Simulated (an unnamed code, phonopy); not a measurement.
## Iridium: static energy against volume, fitted and tested on a withheld row

The database entry behind the starting cell differs from later determinations by our own check (0.1 to 0.3 % short, probably kX units), so it need not match the best structure at ambient conditions.

System: Iridium, 1 Ir in the cell, space group Fm-3m. From the study “Ir (Iridium, Fm-3m): a volume series of phonon spectra”.

Method: DFT PBEsol, scalar-relativistic, plane waves, PAW; PAW set soft_1 (unnamed code). Settings shared by all rows: cutoff 420 eV. The q-mesh is coarse, and the expansion can converge slowly with it.

The table, with one value held back:

```csv
volume (Å³/atom),static energy (meV/atom)
13.619,16.35
13.83,3.98
14.04,0.00
14.251,3.69
14.461,14.38
14.742,?
```

Q: Fit the rows given and predict the static energy at volume = 14.742 Å³/atom.

**Law.** Energy against volume follows the Birch–Murnaghan form, which is a polynomial in the Eulerian strain: second order (which fixes B′ at 4), a parabola in t = (V/14.251)^(−2/3) − 1. In symbols, E = c0 + c1 t + c2 t², with static energy in meV/atom.

**Fit.** Least squares on 5 rows gives c0 = 3.6564, c1 = -741.78 and c2 = 37609.2.

```csv
volume (Å³/atom),t,computed,fit,computed − fit
13.619,0.030703,16.35,16.334,0.016
13.83,0.020192,3.98,4.013,-0.033
14.04,0.0099941,0.00,-0.001,0.001
14.251,0,3.69,3.656,0.034
14.461,-0.0097048,14.38,14.397,-0.017
```

The slope vanishes at t = 0.009862, so the minimum lies at V = 14.251 × (1 + t)^(−3/2) = 14.04 Å³/atom. There B = V d²E/dV² = (4/9)(1 + t)² (d²E/dt²) / V = 389 GPa.

**Prediction.** At volume = 14.742 Å³/atom, t = -0.022329, so the law predicts 38.972 meV/atom. The computed value is 38.47 meV/atom, 0.502 below the prediction. The row lies beyond the fitted rows, so this is an extrapolation. The miss is 21 times the rms residual of the fit, 0.023.

So the prediction fails: the law follows the fitted rows but not this one.

Wall times in the study that this comes from, which may hold more runs than are used here (unnamed code, PBEsol, Ir, 1 atom, cutoff 420 eV), all on 8 threads of Arm Neoverse V2, shared host:

| run | k-mesh | q-mesh | runs | wall time |
| --- | --- | --- | --- | --- |
| SCF | 8×8×8 | – | 1 | 0.26 s |
| cell relaxation | 18×18×18 | – | 1 | 1.4 s |
| cell relaxation | 20×20×20 | – | 1 | 1.8 s |
| DFPT phonons | 20×20×20 | 4×4×4 | 6 | 69 to 75 s each |
| SCF | 20×20×20 | – | 5 | 0.53 to 0.68 s each |

[Logs are printed without paths, hosts, clocks, repeated set-up lines and the standing remarks that a program may print on its own settings, such as how far it seeks lower states.]

[Hosts, paths, dates, database ids (printed as entryN), source tags and the programs' standing remarks are cut or masked in the printed files.]

[A step with changed settings may run another functional than the one named; its input shows which.]
